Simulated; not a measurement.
**Al2O3 (R-3c): Na_Al, q = +1**

Aim: the structure, spin and electronic states of Na_Al in Al2O3 (R-3c) with charge +1. The model is a cell of 80 host atoms with 1 Al taken out and 1 Na put in.

Calculated with an electronic-structure code; plane-wave PAW DFT, PBEsol; relaxation and single points of a defect supercell at fixed charge in a uniform background.

### Step 1. Starting point

The cell holds 80 atoms: 31 Al, 1 Na and 48 O. Cell: a = 10.278 Å, b = 10.278 Å, c = 10.278 Å, α = 55.3°, β = 55.3°, γ = 55.3°. It derives from Al2O3 (space group R-3c). Nearest the centre at fractional (0.426, 0.426, 0.426): Na2 at 0.00 Å, O49 at 1.86 Å, O20 at 1.86 Å, O26 at 1.86 Å, O47 at 1.97 Å, O25 at 1.97 Å, O18 at 1.97 Å, Al1 at 2.66 Å. The cell carries charge +1.

Screening for the image-charge correction: ε∞ = (3.29, 3.29, 3.26), ε0 = (9.66, 9.66, 11.75), from a response run on this crystal (DFPT, PBEsol) at that run's own cell.

The cell's shortest repeat is 9.5 Å.

The run is spin-polarised, with the moment locked to 1 μB.

### Step 2. Relaxation, PBEsol

Random displacements of about 0.05 Å break the site symmetry at the start, so that the relaxation can reach a distorted minimum if there is one. Forces are taken at one point at (¼, ¼, ¼). The cell holds 1 electron fewer than the neutral one, with a uniform background that keeps it neutral on the whole. The electron count is odd, so at least one spin is unpaired; this run locks the moment at 1 μB.

File qp1_M1.relax/input.yaml:

```yaml
crystal:
  lattice:
    - [4.77330533, 2.75586912, 8.67524507]
    - [-4.77330533, 2.75586912, 8.67524507]
    - [0.0, -5.51173823, 8.67524507]
  atoms:
    - { symbol: Al, position: [0.3239766, 0.3239766, 0.3239766] }
    - { symbol: Na, position: [0.4260234, 0.4260234, 0.4260234] }
    - { symbol: Al, position: [0.0739766, 0.0739766, 0.0739766] }
    - { symbol: Al, position: [0.1760234, 0.1760234, 0.1760234] }
    - { symbol: O, position: [0.22208415, 0.02791585, 0.375] }
    - { symbol: O, position: [0.47208415, 0.125, 0.27791585] }
    - { symbol: O, position: [0.02791585, 0.375, 0.22208415] }
    - { symbol: O, position: [0.375, 0.22208415, 0.02791585] }
    - { symbol: O, position: [0.125, 0.27791585, 0.47208415] }
    - { symbol: O, position: [0.27791585, 0.47208415, 0.125] }
    - { symbol: Al, position: [0.3239766, 0.3239766, 0.8239766] }
    - { symbol: Al, position: [0.4260234, 0.4260234, 0.9260234] }
    - { symbol: Al, position: [0.0739766, 0.0739766, 0.5739766] }
    - { symbol: Al, position: [0.1760234, 0.1760234, 0.6760234] }
    - { symbol: O, position: [0.22208415, 0.02791585, 0.875] }
    - { symbol: O, position: [0.47208415, 0.125, 0.77791585] }
    - { symbol: O, position: [0.02791585, 0.375, 0.72208415] }
    - { symbol: O, position: [0.375, 0.22208415, 0.52791585] }
    - { symbol: O, position: [0.125, 0.27791585, 0.97208415] }
    - { symbol: O, position: [0.27791585, 0.47208415, 0.625] }
    - { symbol: Al, position: [0.3239766, 0.8239766, 0.3239766] }
    - { symbol: Al, position: [0.4260234, 0.9260234, 0.4260234] }
    - { symbol: Al, position: [0.0739766, 0.5739766, 0.0739766] }
    - { symbol: Al, position: [0.1760234, 0.6760234, 0.1760234] }
    - { symbol: O, position: [0.22208415, 0.52791585, 0.375] }
    - { symbol: O, position: [0.47208415, 0.625, 0.27791585] }
    - { symbol: O, position: [0.02791585, 0.875, 0.22208415] }
    - { symbol: O, position: [0.375, 0.72208415, 0.02791585] }
    - { symbol: O, position: [0.125, 0.77791585, 0.47208415] }
    - { symbol: O, position: [0.27791585, 0.97208415, 0.125] }
    - { symbol: Al, position: [0.3239766, 0.8239766, 0.8239766] }
    - { symbol: Al, position: [0.4260234, 0.9260234, 0.9260234] }
    - { symbol: Al, position: [0.0739766, 0.5739766, 0.5739766] }
    - { symbol: Al, position: [0.1760234, 0.6760234, 0.6760234] }
    - { symbol: O, position: [0.22208415, 0.52791585, 0.875] }
    - { symbol: O, position: [0.47208415, 0.625, 0.77791585] }
    - { symbol: O, position: [0.02791585, 0.875, 0.72208415] }
    - { symbol: O, position: [0.375, 0.72208415, 0.52791585] }
    - { symbol: O, position: [0.125, 0.77791585, 0.97208415] }
    - { symbol: O, position: [0.27791585, 0.97208415, 0.625] }
    - { symbol: Al, position: [0.8239766, 0.3239766, 0.3239766] }
    - { symbol: Al, position: [0.9260234, 0.4260234, 0.4260234] }
    - { symbol: Al, position: [0.5739766, 0.0739766, 0.0739766] }
    - { symbol: Al, position: [0.6760234, 0.1760234, 0.1760234] }
    - { symbol: O, position: [0.72208415, 0.02791585, 0.375] }
    - { symbol: O, position: [0.97208415, 0.125, 0.27791585] }
    - { symbol: O, position: [0.52791585, 0.375, 0.22208415] }
    - { symbol: O, position: [0.875, 0.22208415, 0.02791585] }
    - { symbol: O, position: [0.625, 0.27791585, 0.47208415] }
    - { symbol: O, position: [0.77791585, 0.47208415, 0.125] }
    - { symbol: Al, position: [0.8239766, 0.3239766, 0.8239766] }
    - { symbol: Al, position: [0.9260234, 0.4260234, 0.9260234] }
    - { symbol: Al, position: [0.5739766, 0.0739766, 0.5739766] }
    - { symbol: Al, position: [0.6760234, 0.1760234, 0.6760234] }
    - { symbol: O, position: [0.72208415, 0.02791585, 0.875] }
    - { symbol: O, position: [0.97208415, 0.125, 0.77791585] }
    - { symbol: O, position: [0.52791585, 0.375, 0.72208415] }
    - { symbol: O, position: [0.875, 0.22208415, 0.52791585] }
    - { symbol: O, position: [0.625, 0.27791585, 0.97208415] }
    - { symbol: O, position: [0.77791585, 0.47208415, 0.625] }
    - { symbol: Al, position: [0.8239766, 0.8239766, 0.3239766] }
    - { symbol: Al, position: [0.9260234, 0.9260234, 0.4260234] }
    - { symbol: Al, position: [0.5739766, 0.5739766, 0.0739766] }
    - { symbol: Al, position: [0.6760234, 0.6760234, 0.1760234] }
    - { symbol: O, position: [0.72208415, 0.52791585, 0.375] }
    - { symbol: O, position: [0.97208415, 0.625, 0.27791585] }
    - { symbol: O, position: [0.52791585, 0.875, 0.22208415] }
    - { symbol: O, position: [0.875, 0.72208415, 0.02791585] }
    - { symbol: O, position: [0.625, 0.77791585, 0.47208415] }
    - { symbol: O, position: [0.77791585, 0.97208415, 0.125] }
    - { symbol: Al, position: [0.8239766, 0.8239766, 0.8239766] }
    - { symbol: Al, position: [0.9260234, 0.9260234, 0.9260234] }
    - { symbol: Al, position: [0.5739766, 0.5739766, 0.5739766] }
    - { symbol: Al, position: [0.6760234, 0.6760234, 0.6760234] }
    - { symbol: O, position: [0.72208415, 0.52791585, 0.875] }
    - { symbol: O, position: [0.97208415, 0.625, 0.77791585] }
    - { symbol: O, position: [0.52791585, 0.875, 0.72208415] }
    - { symbol: O, position: [0.875, 0.72208415, 0.52791585] }
    - { symbol: O, position: [0.625, 0.77791585, 0.97208415] }
    - { symbol: O, position: [0.77791585, 0.97208415, 0.625] }
  host:
    repeats: [2, 2, 2]
    atoms:
      - { symbol: Al, position: [0.6479532, 0.6479532, 0.6479532] }
      - { symbol: Al, position: [0.8520468, 0.8520468, 0.8520468] }
      # ... 8 more atoms of the perfect host
total_charge: 1
basis:
  ecutwfc: 420
  xc_grid: 2
hamiltonian:
  xc: pbesol
  pseudopotentials: { kind: paw, paw: { folder: soft_1 }, xc_functional: pbe }
kpoints:
  mp_grid: { grid: [1, 1, 1], shift: [0.25, 0.25, 0.25] }
magnetization:
  spin_polarized: true
  initial_magnetization: 1
  spin_locking: { lock_magnetization: hard }
scf:
  occupations: { method: fixed }
  max_iter: 60
output:
  forces: true
  charged_corrections:
    epsilon: [3.29, 3.29, 3.26]
    static_epsilon: [9.66, 9.66, 11.75]
    defect_position: [0.426023, 0.426023, 0.426023]
relax:
  f_tol: 0.02
  max_steps: 80
  random_displacement: { amplitude: 0.05, seed: 1176 }
checkpoint:
  write: "../qp1_M1.relax.run"
  compress: false
  write_wavefunctions: true
  write_every: 100000
```

Command:

```sh
$ dft run input.yaml --threads 4 --pin off --max-ram 7536MiB --backend cpu --events-out ev --progress --plain --runs-dir out
```

Numbers of over 12 decimals in the logs are rounded to 6 here.

What it wrote:

```text
[... repeated set-up lines and file paths are left out, and long positions are rounded to six places ...]
Engine: dft, aarch64-unknown-linux-gnu
Pseudopotentials: kind: paw
Pseudopotential: Al, paw, valence charge 3, recommended cutoff 420 eV (normal), soft_1/Al.paw
Pseudopotential: Na, paw, valence charge 9, recommended cutoff 420 eV (normal), soft_1/Na.paw
Pseudopotential: O, paw, valence charge 6, recommended cutoff 420 eV (normal), soft_1/O.paw
Functional definition: PBEsol
  exchange = pbesol_x
  correlation = pbesol_c
Crystal: 80 atoms, lattice volume = 684.717 Å³
Basis set: ecut = 420 eV, 13355 PW (Γ), exchange–correlation on 144×144×144 points (8 copies of the dense FFT grid, shifted against one another)
Bands: 275, of which v1, the nominal top of the filled ones, is band 195 counted from 1 (194 counted from 0)
Symmetry: 1 space group operations
k-points: 1
Non-local potential: Al, projectors of the file, l = 0: 2, l = 1: 2, l = 2: 1
Non-local potential: Na, projectors of the file, l = 0: 3, l = 1: 2, l = 2: 1
Non-local potential: O, projectors of the file, l = 0: 2, l = 1: 2, l = 2: 1
PAW form: soft (Blöchl's): semilocal exchange-correlation on the pseudo side does not see the compensation charge
PAW frozen core: Al, regenerated for the run's functional, and the local potential with it (the file was generated under x = pbe(κ = 0.804, μ = 0.219515), c = pbe(β = 0.066725))
PAW frozen core: Na, regenerated for the run's functional, and the local potential with it (the file was generated under x = pbe(κ = 0.804, μ = 0.219515), c = pbe(β = 0.066725))
PAW frozen core: O, regenerated for the run's functional, and the local potential with it (the file was generated under x = pbe(κ = 0.804, μ = 0.219515), c = pbe(β = 0.066725))
PAW one-centre angular grid: Al, 110 points (default); XC on 64 Gauss nodes
PAW one-centre angular grid: Na, 110 points (default); XC on 64 Gauss nodes
PAW one-centre angular grid: O, 110 points (default); XC on 64 Gauss nodes
Initial density: superposition of atomic densities (chi_scale 0.1, normalization cell, long waves kept (reshape's long-wave potential 0.24 eV rms))
Starting moments: Σ|m| = 1 μB on 80 of 80 sites
Initial wavefunctions: pseudopotential atomic-orbital guess
Functional: x = pbesol(κ = 0.804, μ = 0.123457), c = pbesol(β = 0.046)
SCF iter   1: F=—  HF=-44809.162001 eV  |F-HF|=—  |Δ(HF+E_count)|=         —  Δρ=6.25e-2 (↑6.25e-2 ↓6.19e-2)  dr2=1.19e2  dr2_m=5.75e-2  M=1.000 μB ∫|m|=1.008 μB  β_m=0.30  ethr=3.10e-3  ⟨swp⟩=4.0  Hψ=1654  notcnv=0  defer=156
preconditioner: auto → Resta (q_TF=auto, 2.483 Å⁻¹)  ε∞=3.3  [insulator: Δε(μ)=0.033 eV  Ē_g=18.524 eV  n_scr=174 (ndim 8)  ℏωp=27.9 eV  f_vac=0.000  ε∞_Penn≈3.3]
spin=Collinear: Resta preconditioning applied to the charge; magnetization (m = ρ↑ − ρ↓) channel mixes plain (no charge-response kernel on spin).
SCF iter   2: F=—  HF=-44785.725400 eV  |F-HF|=—  |Δ(HF+E_count)|=    2.34e1  Δρ=3.46e-2 (↑3.23e-2 ↓3.46e-2)  dr2=3.20e1  dr2_m=1.09e-1  M=1.000 μB ∫|m|=1.031 μB  β_m=0.40  ethr=3.10e-3  ⟨swp⟩=3.0  Hψ=966  notcnv=0  defer=157
SCF iter   3: F=—  HF=-44779.845516 eV  |F-HF|=—  |Δ(HF+E_count)|=    5.88e0  Δρ=2.94e-2 (↑2.35e-2 ↓2.94e-2)  dr2=2.49e1  dr2_m=1.25e-1  M=1.000 μB ∫|m|=1.062 μB  β_m=0.36  ethr=3.10e-3  ⟨swp⟩=3.0  Hψ=797  notcnv=0  defer=157
SCF iter   4: F=—  HF=-44778.259004 eV  |F-HF|=—  |Δ(HF+E_count)|=    1.59e0  Δρ=2.39e-2 (↑1.91e-2 ↓2.39e-2)  dr2=1.32e1  dr2_m=1.38e-1  M=1.000 μB ∫|m|=1.081 μB  β_m=0.51  ethr=3.10e-3  ⟨swp⟩=2.0  Hψ=570  notcnv=0  defer=157
SCF iter   5: F=—  HF=-44778.048227 eV  |F-HF|=—  |Δ(HF+E_count)|=   2.11e-1  Δρ=2.21e-2 (↑1.60e-2 ↓2.21e-2)  dr2=1.15e1  dr2_m=1.41e-1  M=1.000 μB ∫|m|=1.113 μB  β_m=0.45  ethr=3.10e-3  ⟨swp⟩=2.0  Hψ=686  notcnv=0  defer=157
SCF iter   6: F=—  HF=-44779.235867 eV  |F-HF|=—  |Δ(HF+E_count)|=    1.19e0  Δρ=3.15e-2 (↑2.49e-2 ↓3.15e-2)  dr2=2.94e1  dr2_m=2.49e-1  M=1.000 μB ∫|m|=1.124 μB  β_m=0.32  ethr=2.95e-3  ⟨swp⟩=2.5  Hψ=678  notcnv=0  defer=157  recentre
SCF iter   7: F=—  HF=-44777.486852 eV  |F-HF|=—  |Δ(HF+E_count)|=    1.75e0  Δρ=1.64e-2 (↑1.41e-2 ↓1.64e-2)  dr2=8.31e0  dr2_m=6.00e-2  M=1.000 μB ∫|m|=1.142 μB  β_m=0.26  ethr=2.95e-3  ⟨swp⟩=2.0  Hψ=494  notcnv=0  defer=155
SCF iter   8: F=—  HF=-44777.043978 eV  |F-HF|=—  |Δ(HF+E_count)|=   4.43e-1  Δρ=8.92e-3 (↑8.19e-3 ↓8.92e-3)  dr2=2.50e0  dr2_m=3.71e-2  M=1.000 μB ∫|m|=1.262 μB  β_m=0.63  ethr=2.14e-3  ⟨swp⟩=2.0  Hψ=484  notcnv=0  defer=154
SCF iter   9: F=—  HF=-44776.979087 eV  |F-HF|=—  |Δ(HF+E_count)|=   6.49e-2  Δρ=1.52e-2 (↑1.25e-2 ↓1.52e-2)  dr2=6.35e0  dr2_m=1.53e-1  M=1.000 μB ∫|m|=1.154 μB  β_m=0.48  ethr=6.44e-4  ⟨swp⟩=2.0  Hψ=691  notcnv=0  defer=157  recentre
SCF iter  10: F=—  HF=-44776.839751 eV  |F-HF|=—  |Δ(HF+E_count)|=   1.39e-1  Δρ=7.62e-3 (↑5.14e-3 ↓7.62e-3)  dr2=9.01e-1  dr2_m=5.23e-2  M=1.000 μB ∫|m|=1.379 μB  β_m=0.45  ethr=6.44e-4  ⟨swp⟩=2.0  Hψ=487  notcnv=0  defer=157
SCF iter  11: F=—  HF=-44776.822392 eV  |F-HF|=—  |Δ(HF+E_count)|=   1.74e-2  Δρ=9.59e-3 (↑4.41e-3 ↓9.59e-3)  dr2=1.21e0  dr2_m=1.39e-1  M=1.000 μB ∫|m|=1.830 μB  β_m=0.37  ethr=2.32e-4  ⟨swp⟩=2.0  Hψ=487  notcnv=0  defer=157
[...]
relax step   6: F+E_penalty+E_count = -44780.89206577 eV  Δ(F+E_penalty+E_count) = -6.709e-4 eV  max|allowed force component| = 1.681e-1 eV/Å  Δτ_max = 0.0833 Å  (15 SCF iters, dr2 threshold 7.28e-6 eV, accepted)
relax step   7: F+E_penalty+E_count = -44780.89818079 eV  Δ(F+E_penalty+E_count) = -6.115e-3 eV  max|allowed force component| = 1.714e-1 eV/Å  Δτ_max = 0.0643 Å  (13 SCF iters, dr2 threshold 6.38e-6 eV, accepted)
relax step   8: F+E_penalty+E_count = -44780.90925473 eV  Δ(F+E_penalty+E_count) = -1.107e-2 eV  max|allowed force component| = 1.979e-2 eV/Å  Δτ_max = 0.0118 Å  (10 SCF iters, dr2 threshold 2.58e-5 eV, accepted)
relax step   9: F+E_penalty+E_count = -44780.90925478 eV  Δ(F+E_penalty+E_count) = -5.022e-8 eV  max|allowed force component| = 1.989e-2 eV/Å  Δτ_max = 0.0000 Å  (5 SCF iters, accepted)
relax step  10: F+E_penalty+E_count = -44780.90941022 eV  Δ(F+E_penalty+E_count) = -1.554e-4 eV  max|allowed force component| = 1.422e-2 eV/Å  Δτ_max = 0.0021 Å  (11 SCF iters, accepted)
relax step  11: F+E_penalty+E_count = -44780.90950399 eV  Δ(F+E_penalty+E_count) = -9.378e-5 eV  max|allowed force component| = 4.070e-3 eV/Å  Δτ_max = 0.0010 Å  (9 SCF iters, accepted)
relax step  12: F+E_penalty+E_count = -44780.90951419 eV  Δ(F+E_penalty+E_count) = -1.019e-5 eV  max|allowed force component| = 2.258e-3 eV/Å  Δτ_max = 0.0006 Å  (10 SCF iters, accepted)
[...]
relax step  13: F+E_penalty+E_count = -44780.90951847 eV  Δ(F+E_penalty+E_count) = -4.281e-6 eV  max|allowed force component| = 8.657e-4 eV/Å  Δτ_max = 0.0004 Å  (10 SCF iters, accepted)
NSCF: frozen V_eff on 1 k-points
the band table was solved once a step of the walk had ended and its energy, with any forces and stress, was formed, with the checks that follow a solve (2860 applications of the Hamiltonian). They found nothing against the state; [...]
SCF converged after 10 iterations
Stability checked in part: among states of this total moment the steps that led to this state did not find it unstable. No probe was made; neither looks for a lower state of another moment (fixed_total_moment; see scf.lower_state_search)
Magnetization: 1.0000 μB (195.0000 up, 194.0000 down)
Absolute magnetization: 2.7167 μB (∫|ρ↑−ρ↓|, with the PAW one-centre terms)
Spin contamination: 0.9118 ħ² per cell (⟨S²⟩ above its minimum at these occupations)
Per-site moments (μB) at R_I (Å): [(-0.000462107, 0.778599), (0.00355916, 0.852379), (-5.748977844670799e-5, 0.766008), [... 77 left out ...]
Free energy (F): -44780.909518 eV
Harris-Foulkes:  -44780.909518 eV  (|F-HF|=6.26e-10)
Internal energy: -44780.909518 eV  (E = F + TS)
E sigma→0 (E₀):  -44780.909518 eV
Fermi energy:    7.492076 (↑ 7.456900, ↓ 7.492076) eV
--- Per-component energies (eV) ---
  E_band       = 251.065324
  E_kinetic    = 9163.165715
  E_local      = -16982.991794  (includes V_loc(G=0)·N_el)
  E_nonlocal   = 3099.950615
  E_hartree    = 6350.969669
  E_xc         = -4666.343866
  E_vxc        = -5415.355141  (∫ρ·V_xc dr)
  E_paw        = -22002.825534  (= ΣΔE_a)
  E_vpaw       = -2315.681356  (= ΣTr[D̂ρ^β])
  E_aug_tail   = 0.037972  (compensation charges beyond the density's cutoff)
  E_ewald      = -19745.214120
  E_core_change = 2.341825  (= ΣΔE_core)
  E_smearing   = -0.000000  (= −TS)
  E_closure    = -0.000000  (closes the sum)
  E_deformation_potential = 18.529250  (in the stress; not in F)
  Σ components = -44780.909518   (vs F -44780.909518, Δ=0.00e0)
--- Forces (eV/Å), atoms counted from 1 ---
  atom   1  Al     0.00024509    -0.00073302    -0.00072047
  atom   2  Na    -0.00027197    -0.00026997     0.00048239
  [... 15 atoms left out ...]
  atom  18  O      0.00002057     0.00021371     0.00051973
  [... 1 atom left out ...]
  atom  20  O     -0.00057814    -0.00023252    -0.00038395
  [... 4 atoms left out ...]
  atom  25  O     -0.00002473    -0.00044620     0.00043832
  atom  26  O      0.00007822    -0.00018221    -0.00017662
  [... 20 atoms left out ...]
  atom  47  O     -0.00032157     0.00028755     0.00046270
  [... 1 atom left out ...]
  atom  49  O      0.00010963     0.00025311    -0.00026397
  [... 3 atoms left out ...]
  atom  53  Al     0.00011957     0.00030417    -0.00017004
  [... 9 atoms left out ...]
  atom  63  Al    -0.00060038    -0.00009554     0.00053866
  [... 17 atoms left out ...]
  max |Σ_I F_I| component: 6.43e-6 eV/Å
--- Charged-cell corrections in eV (Makov–Payne, q = +1.000 e, ε = [9.660, 9.660, 11.750]) ---
  F (periodic)     = -44780.909518  (uncorrected; the corrections below are reported, never added to it)
  E_corr1          = +0.228800  (monopole, q²α_M/2ε̄L, of the cell on which ε is isotropic)
  F Makov-Payne    = -44780.680719  (F + E_corr1; no measured alignment; for a localised charge, not one spread in a band: unchecked)
  no potential alignment in this run, which stands beside a crystal: run the host's input off dft write-host-input, and read the two finished runs by dft place-levels (neither reads a slab, a wire or a sheet, whose cell leaves a vacuum)
--- Band table (eV) ---
  k-point 0 ↑: bands = ["-40.1300", "-12.4808", "-12.4533", "-12.3815", [... 267 left out ...] "20.5549", "20.5624", "20.5908", "20.6783"]
  k-point 0 ↓: bands = ["-40.1242", "-12.4625", "-12.4370", "-12.3717", [... 267 left out ...] "20.5641", "20.5756", "20.5962", "20.6843"]
--- Relaxed structure (13 steps of the walk, 13 accepted, 0 SCFs on fresh bases) ---
  F+E_penalty+E_count = -44780.90951847 eV   max|allowed force component| = 8.657e-4 eV/Å
  atoms:
    - { symbol: Al, position: [0.326604, 0.326854, 0.327333] }
    - { symbol: Na, position: [0.433527, 0.434236, 0.433110] }
    [... 15 atoms left out ...]
    - { symbol: O, position: [0.372899, 0.209543, 0.531199] }
    [... 1 atom left out ...]
    - { symbol: O, position: [0.247252, 0.476521, 0.655029] }
    [... 4 atoms left out ...]
    - { symbol: O, position: [0.206285, 0.532775, 0.373260] }
    - { symbol: O, position: [0.476507, 0.655702, 0.246513] }
    [... 20 atoms left out ...]
    - { symbol: O, position: [0.530824, 0.375281, 0.207984] }
    [... 1 atom left out ...]
    - { symbol: O, position: [0.655418, 0.247971, 0.475470] }
    [... 3 atoms left out ...]
    - { symbol: Al, position: [0.570654, 0.075026, 0.572739] }
    [... 9 atoms left out ...]
    - { symbol: Al, position: [0.573630, 0.571866, 0.073034] }
    [... 17 atoms left out ...]
```

It took 4.8 min on 4 threads of Arm Neoverse V2, shared host; peak memory 2.3 GiB; 19 min of CPU time.

Step by step:

```csv
step,energy less that of the first step (eV),largest force component (eV/Å)
1,0.0000,3.5074
2,-2.3599,2.2529
3,-3.8989,0.6551
4,-3.9908,0.3779
5,-4.0210,0.1796
6,-4.0217,0.1681
7,-4.0278,0.1714
8,-4.0389,0.0198
9,-4.0389,0.0199
10,-4.0390,0.0142
11,-4.0391,0.0041
12,-4.0391,0.0023
13,-4.0391,0.0009
```

The atoms that moved most (Å, from the sites as typed, ahead of the random displacement, the mean shift of all atoms taken out):

```csv
atom,dx,dy,dz,length
O20,-0.165,-0.243,0.037,0.297
O49,0.291,-0.023,0.038,0.294
O26,-0.123,0.264,0.037,0.294
Na2,-0.001,-0.001,0.202,0.202
O25,-0.096,-0.026,-0.106,0.145
O18,0.052,-0.064,-0.094,0.125
O47,0.015,0.081,-0.090,0.122
Al1,0.001,-0.009,0.081,0.082
```

The largest force component ends at 0.0009 eV/Å, within the tolerance of 0.02 eV/Å. The energy fell by 4.04 eV, counted from the randomly displaced start.

Neighbours of Na2 at the end:

```csv
atom,distance (Å)
O26,2.066
O20,2.067
O49,2.067
O47,2.235
O18,2.239
O25,2.257
Al1,2.777
Al53,2.834
Al63,2.841
Al33,2.842
```

(Continued in part 2 of 2.)

[Logs are printed without paths, hosts, clocks, repeated set-up lines and the standing remarks that a program may print on its own settings, such as how far it seeks lower states.]

[Hosts, paths, dates, database ids (printed as entryN), source tags and the programs' standing remarks are cut or masked in the printed files.]

[A defect's name tells the site on which it was built; relaxed atoms can leave that site.]

[For some hosts the program warned that the k-mesh of the response run may be too coarse for force constants and the static dielectric constant; such warnings are not shown here.]
